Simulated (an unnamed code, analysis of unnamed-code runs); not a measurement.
**V_Mg in MgB2C2 (Pnnm): charge-transition levels and formation energies**

Charge states of V_Mg in MgB2C2 (Pnnm), set against the band edges. Model: a cell of 60 host atoms with 1 Mg taken out.

Method: place-levels on PBEsol runs: charge-transition levels and formation energies with image-charge correction and potential alignment at the atomic sites; PAW set soft_1, in the unnamed code.

### Step 1. The starting structure

The cell holds 59 atoms: 11 Mg, 24 B and 24 C. Cell: a = 8.528 Å, b = 8.528 Å, c = 8.298 Å, α = 90.0°, β = 90.0°, γ = 65.6°. It derives from MgB2C2 (space group Pnnm). Nearest the centre at fractional (0.500, 0.500, 0.667): C35 at 2.33 Å, C34 at 2.33 Å, C54 at 2.33 Å, C53 at 2.33 Å, C56 at 2.39 Å, C59 at 2.39 Å, B51 at 2.42 Å, B48 at 2.42 Å.

Screening for the image-charge correction: ε∞ = (10.49, 6.47, 9.36), ε0 = (15.97, 10.30, 13.23), from a response run on this crystal (DFPT, PBEsol) at that run's own cell.

The cell's shortest repeat is 8.3 Å.

### Step 2. The runs of each charge state

Levels follow from differences of total energies between charge states, each relaxed by itself.

Each atom starts 0.05 Å or so off its site in a random direction: a symmetric start keeps its symmetry, and would miss off-centre moves and Jahn–Teller distortions. Forces are taken at the zone centre alone. The cell holds 1 electron more than the neutral one, with a uniform background that keeps it neutral on the whole. The electron count is odd, so at least one spin is unpaired; this run locks the moment at 1 μB.

The sampling was tested on the host first: at the k-points planned (1x1x1 Gamma-centred) its energy lies -0.011 eV an atom from the dense-mesh value, under the bound of 0.02 eV set for this test; that bounds the host's error, not the defect's.

One state's input; the others differ in charge, spin, start and seed, and in occupations where the table says so.

qm1_M1.relax_smeared/input.yaml

```yaml
crystal:
  lattice:
    - [4.61713647, 7.17054466, 0.0]
    - [-4.61713647, 7.17054466, 0.0]
    - [0.0, 0.0, 8.29776874]
  atoms:
    - { symbol: Mg, position: [0.0, 0.5, 0.16666667] }
    - { symbol: Mg, position: [0.5, 0.0, 0.16666667] }
[... 1 atom line left out ...]
    - { symbol: Mg, position: [0.5, 0.5, 0.0] }
[... 12 atom lines left out ...]
    - { symbol: C, position: [0.21825059, 0.502565, 0.0] }
[... 2 atom lines left out ...]
    - { symbol: C, position: [0.78174941, 0.497435, 0.0] }
[... 3 atom lines left out ...]
    - { symbol: Mg, position: [0.5, 0.5, 0.33333333] }
    - { symbol: B, position: [0.30686821, 0.42273103, 0.5] }
[... 2 atom lines left out ...]
    - { symbol: B, position: [0.69313179, 0.57726897, 0.5] }
[... 5 atom lines left out ...]
    - { symbol: C, position: [0.502565, 0.71825059, 0.5] }
    - { symbol: C, position: [0.497435, 0.28174941, 0.5] }
[... 1 atom line left out ...]
    - { symbol: C, position: [0.21825059, 0.502565, 0.33333333] }
[... 2 atom lines left out ...]
    - { symbol: C, position: [0.78174941, 0.497435, 0.33333333] }
[... 3 atom lines left out ...]
    - { symbol: B, position: [0.30686821, 0.42273103, 0.83333333] }
[... 2 atom lines left out ...]
    - { symbol: B, position: [0.69313179, 0.57726897, 0.83333333] }
    - { symbol: B, position: [0.42273103, 0.80686821, 0.66666667] }
    - { symbol: B, position: [0.92273103, 0.30686821, 0.66666667] }
    - { symbol: B, position: [0.07726897, 0.69313179, 0.66666667] }
    - { symbol: B, position: [0.57726897, 0.19313179, 0.66666667] }
[... 1 atom line left out ...]
    - { symbol: C, position: [0.502565, 0.71825059, 0.83333333] }
    - { symbol: C, position: [0.497435, 0.28174941, 0.83333333] }
[... 1 atom line left out ...]
    - { symbol: C, position: [0.21825059, 0.502565, 0.66666667] }
[... 2 atom lines left out ...]
    - { symbol: C, position: [0.78174941, 0.497435, 0.66666667] }
  host:
    repeats: [1, 1, 3]
    atoms:
      - { symbol: Mg, position: [0.0, 0.5, 0.5] }
      - { symbol: Mg, position: [0.5, 0.0, 0.5] }
      # ... 18 more atoms of the perfect host
total_charge: -1
basis:
  ecutwfc: 420
  xc_grid: 2
hamiltonian:
  xc: pbesol
  pseudopotentials: { kind: paw, paw: { folder: soft_1 }, xc_functional: pbe }
kpoints:
  mp_grid: { grid: [1, 1, 1] }
magnetization:
  spin_polarized: true
  initial_magnetization: 1
  spin_locking: { lock_magnetization: hard }
scf:
  occupations: { method: fermi_dirac, width: 0.01 }
  max_iter: 100
output:
  forces: true
  charged_corrections:
    epsilon: [10.49, 6.47, 9.36]
    static_epsilon: [15.97, 10.3, 13.23]
    defect_position: [0.5, 0.5, 0.666667]
relax:
  f_tol: 0.01
  max_steps: 80
  random_displacement: { amplitude: 0.05, seed: 5791 }
checkpoint:
  write: "../qm1_M1.relax_smeared.run"
  compress: false
  write_wavefunctions: true
  write_every: 100000
```

On the command line:

```console
dft run input.yaml --threads 4 --pin off --max-ram 7536MiB --backend cpu --events-out ev --progress --plain --runs-dir out
```

The run of this state that the levels use, under PBEsol:

qm1_M1.point/input.yaml

```yaml
crystal:
  checkpoint: "../qm1_M1.relax_smeared.run"
  host: checkpoint
total_charge: -1
basis:
  ecutwfc: 420
  xc_grid: 2
hamiltonian:
  xc: pbesol
  pseudopotentials: { kind: paw, paw: { folder: soft_1 }, xc_functional: pbe }
kpoints:
  mp_grid: { grid: [1, 1, 1] }
magnetization:
  spin_polarized: true
  initial_magnetization: 1
  spin_locking: { lock_magnetization: hard }
scf:
  occupations: { method: fermi_dirac, width: 0.01 }
  max_iter: 100
output:
  forces: true
  eigenvalues: true
  charged_corrections:
    epsilon: [10.49, 6.47, 9.36]
    static_epsilon: [15.97, 10.3, 13.23]
    defect_position: [0.5, 0.5, 0.666667]
  eigenstates: { localisation: true }
  populations: true
  efg: {}
checkpoint:
  read: "../qm1_M1.relax_smeared.run"
  write: "../qm1_M1.point.run"
  compress: false
  write_wavefunctions: false
  write_every: 100000
```

Relaxations under PBEsol at the zone centre alone; times on 4 threads of Arm Neoverse V1, shared host:

| charge | moment (μB) | occupations | outcome | steps | largest displacement against the far atoms (Å) | time |
| --- | --- | --- | --- | --- | --- | --- |
| −1 | 1 | fermi-dirac | converged | 6 | 0.15 | 41 s |
| 0 | 0 | fermi-dirac | converged | 6 | 0.15 | 28 s |
| 0 | 2 | fermi-dirac | converged | 10 | 0.15 | 65 s |

Single points under PBEsol at the zone centre alone; times on 4 threads of Arm Neoverse V1, shared host:

| charge | moment (μB) | occupations | outcome | time |
| --- | --- | --- | --- | --- |
| −1 | 1 | fermi-dirac | converged | 9.5 s |
| 0 | 0 | fermi-dirac | converged | 3.2 s |
| 0 | 2 | fermi-dirac | converged | 10 s |

Distances (Å) from the ideal centre to the nearest atoms after relaxation with PBEsol:

| charge | moment (μB) | 1. | 2. | 3. | 4. | 5. | 6. |
| --- | --- | --- | --- | --- | --- | --- | --- |
| −1 | 1 | B 2.34 | B 2.34 | C 2.36 | C 2.36 | C 2.36 | C 2.36 |
| 0 | 0 | B 2.31 | B 2.33 | C 2.35 | C 2.35 | C 2.36 | C 2.36 |
| 0 | 2 | B 2.33 | C 2.35 | C 2.35 | C 2.36 | C 2.36 | B 2.36 |

### Step 3. Placing the levels, PBEsol

A charged cell interacts with its images and the background, and its potential has another zero than the host's. place-levels removes the first by a point-charge model, screened by the static dielectric constant since the ions have relaxed around the charge, and the second by comparing potentials at atoms far from the defect.

The host is a run of the defect-free crystal in the same cutoffs, grids and k-points, so that basis and sampling errors cancel in part in the differences. Its band edges come from a run of the primitive cell that searches the zone for them. The host is run in a cell of 20 atoms on a matching mesh. Chemical potentials are energies per atom of Mg (hcp), run with the same functional and cutoff.

levels.point.yaml

```yaml
host:
  run: host.point.run
  levels_from: { run: edges.point.run }
states: [qm1_M1.point.run, q0.point.run, q0_M2.point.run]
geometry_from:
  qm1_M1.point.run: qm1_M1.relax_smeared.run
  q0.point.run: q0.relax_smeared.run
  q0_M2.point.run: q0_M2.relax_smeared.run
  host.point.run: host.relax.run
chemical_potentials:
  Mg:
    energy: -1912.054729
    dataset: "<sha256 of the dataset>"
epsilon: [10.49, 6.47, 9.36]
static_epsilon: [15.97, 10.3, 13.23]
vertical:
  - { from: qm1_M1.point.run, to: qm1_M1.point_neutral.run }
```

On the command line:

```console
dft place-levels levels.point.yaml -- --threads 4 --pin off --max-ram 7536MiB
```

Numbers of over 12 decimals in the logs are rounded to 6 here.

The program printed:

```text
[... repeated set-up lines and file paths are left out, and long positions are rounded to six places ...]
(0/-1) 0.353 eV above the valence edge, 0.901 eV under the conduction edge
formation energy of charge 0: +2.199 eV with the Fermi level at the valence edge
formation energy of charge -1: +2.552 eV with the Fermi level at the valence edge
vertical -1 to 0: no energy, since no alignment is typed
  the change from vertical[0].from (qm1_M1.point.run) to vertical[0].to (qm1_M1.point_neutral.run): by its potential at epsilon [10.49, 6.47, 9.36] it is spread over the cell along a vector, with an rms radius of about 6.1 Å (3.5 3.8 3.3 Å across the planes [...]
  edges by pbesol of host.levels_from (edges.point.run), its mesh sampled to repeats of 27.66 Å (the valence edge +0.052 eV and the conduction edge -0.169 eV from those of the host's own run), gap 1.254 eV; the host is sampled to repeats of 8.30 Å
  the defect's cells are sampled to repeats of 8.30 Å, like sampling
  charge 0: +0.000 eV for its dipole among its images, +0.000 omitted
  charge -1: -30615.5789 eV with its correction of +0.629 eV, at epsilon [15.97, 10.3, 13.23], aligned at sites: -0.4349 eV, mean over 33 atomic sites at or beyond 4.15 Å from the defect at [0.5000, 0.5000, 0.6667], with +0.015973 for the charge's moments and [...]
  charge 0: states[2] (q0_M2.point.run) stands 0.729 eV higher, with a moment of 2.00 μB against 0.00
  of states[1] (q0.point.run): its only k-point is the zone centre, where a defect's energies can be off by tenths of an eV or more: see "From the zone centre to a mesh" in the quickstart; [...]
  of states[0] (qm1_M1.point.run): it parts from the run at its places by a charge that spreads by about 3.8 Å along one vector (1.3 Å or more is wide), by its potential at epsilon [10.49, 6.47, 9.36], taken for that of held ions (one typed too small widens [...]
  of states[2] (q0_M2.point.run): its only k-point is the zone centre, where a defect's energies can be off by tenths of an eV or more: see "From the zone centre to a mesh" in the quickstart; [...]
  of vertical[0].from (qm1_M1.point.run): its only k-point is the zone centre, where a defect's energies can be off by tenths of an eV or more: see "From the zone centre to a mesh" in the quickstart; [...]
  of vertical[0].to (qm1_M1.point_neutral.run): its only k-point is the zone centre, where a defect's energies can be off by tenths of an eV or more: see "From the zone centre to a mesh" in the quickstart; [...]
```

Wall time 0.3 s (4 threads of Arm Neoverse V1, shared host).

Levels between the charges placed, in eV above the valence top:

|  | gap (eV) | (0/−1) |
| --- | --- | --- |
| PBEsol | 1.25 | 0.35 |

Corrections by state:

| charge | moment (μB) | image terms and alignment (eV) | band filling (eV) | ε used | over the lowest of its charge, as the program ranks them, band filling apart (eV) |
| --- | --- | --- | --- | --- | --- |
| 0 | 0.0 | 0.000 | - | - | 0.000 |
| −1 | 1.0 | 0.629 | - | principal values (10.30, 13.23, 15.97) | 0.000 |
| 0 | 2.0 | 0.134 | - | - | 0.729 |

The charged structures listed were also run neutral, and place-levels reads from each pair, by the potential or the spins, how wide the charge is by which they differ; that can be the carrier of either run.

| charge | rms radius (Å) | spread where it is widest against the cell (Å) | wide from (Å) | reading |
| --- | --- | --- | --- | --- |
| −1 | 6.1 | 3.75 | 1.34 | wide |

The neutral runs of these pairs need not share the spin of the lowest neutral state, and very wide values only mean spread over the cell.

From the program's caveats on the states, each cut to its opening words:

- charge 0, −1 (1 μB), 0 (2 μB): its only k-point is the zone centre, where a defect's energies can be off by tenths of an eV or more
- charge 0: its alignment with the host at atomic sites is doubtful: the mean over the far sites moves by +0.0726 eV from their farther parts to their nearer, more than [...]
- charge 0: its displacements don't fall off away from the defect: farther atoms stand 0.034 Å off the host's places
- charge −1 (1 μB): it parts from the run at its places by a charge that spreads by about 3.8 Å along one vector (1.3 Å or more is wide), by its potential at epsilon [10.49, 6.47, [...]
- charge −1 (1 μB): its alignment with the host at atomic sites is doubtful: the mean over the far sites moves by +0.0636 eV from their farther parts to their nearer, more than [...]
- charge −1 (1 μB): its displacements don't fall off away from the defect: farther atoms stand 0.03 Å off the host's places
- charge −1 (1 μB), 0 (2 μB): flagged: stability check not made
- charge 0 (2 μB): its alignment with the host at atomic sites is doubtful: the mean over the far sites moves by +0.0688 eV from their farther parts to their nearer, more than [...]
- charge 0 (2 μB): the far atoms show a dipole or second moment of the defect's charge, for which the correction takes or leaves out 0.134 eV: further moments aren't read, and [...]
- charge 0 (2 μB): its displacements don't fall off away from the defect: farther atoms stand 0.016 Å off the host's places
- charge 0 (2 μB): its moments are held at its close (magnetization.spin_locking), by a field of 0.155 eV a Bohr magneton, and its energy and levels are of the state that this [...]

Chemical potentials of the elements' reference phases, run alike. Formation energy by charge state (elemental references; gap 1.25 eV):

| charge | at valence top (eV) | at conduction bottom (eV) | correction included (eV) |
| --- | --- | --- | --- |
| 0 | 2.20 | 2.20 | 0.00 |
| −1 | 2.55 | 1.30 | 0.63 |

| Fermi level (eV) | lowest formation energy (eV) |
| --- | --- |
| 0.00 | 2.20 |
| 0.11 | 2.20 |
| 0.23 | 2.20 |
| 0.34 | 2.20 |
| 0.46 | 2.10 |
| 0.57 | 1.98 |
| 0.68 | 1.87 |
| 0.80 | 1.75 |
| 0.91 | 1.64 |
| 1.03 | 1.53 |
| 1.14 | 1.41 |
| 1.25 | 1.30 |

### Step 4. Results

```
gap of the host                                                             : 1.25 eV (PBEsol)
level (0/minus 1)                                                           : 0.35 eV above the valence top
lowest of the charges placed, just above the valence top (0.02 eV)          : 0
lowest of the charges placed, just below the conduction bottom (0.02 eV)    : −1
lowest formation energy at mid-gap of the charges run, elemental references : 1.93 eV
```

Of the charges placed (−1 and 0), the lowest changes at 0.35 eV (0/−1) above the valence top, in a gap of 1.25 eV. (0/−1) lies nearer to a band edge than the share of the finite-size correction in it (0.63 eV), and that correction holds for a localised charge alone. Charges above 0 and below −1 were not placed, so these runs say nothing of levels that involve them. States placed: 0 at 0 μB and 2 μB; −1 at 1 μB. Other spin states or structures, where not listed, weren't placed. The program doubts the alignment of potentials for at least one state, a sign that the cell is small. Limits: sampling at the zone centre alone can move energies of charged and open-shell states by tenths of an eV or more in cells of this size; the images are only 8.3 Å apart; PBEsol makes the gap too small and tends to spread out bound carriers.

[Logs are printed without paths, hosts, clocks, repeated set-up lines and the standing remarks that a program may print on its own settings, such as how far it seeks lower states.]

[Hosts, paths, dates, database ids (printed as entryN), source tags and the programs' standing remarks are cut or masked in the printed files.]

[Where a table of states has a column of steps, it counts the stored structures, which are thinned; the runs took as many ionic steps or more.]

[A defect's name tells the site on which it was built; relaxed atoms can leave that site.]

[For some hosts the program warned that the k-mesh of the response run may be too coarse for force constants and the static dielectric constant; such warnings are not shown here.]
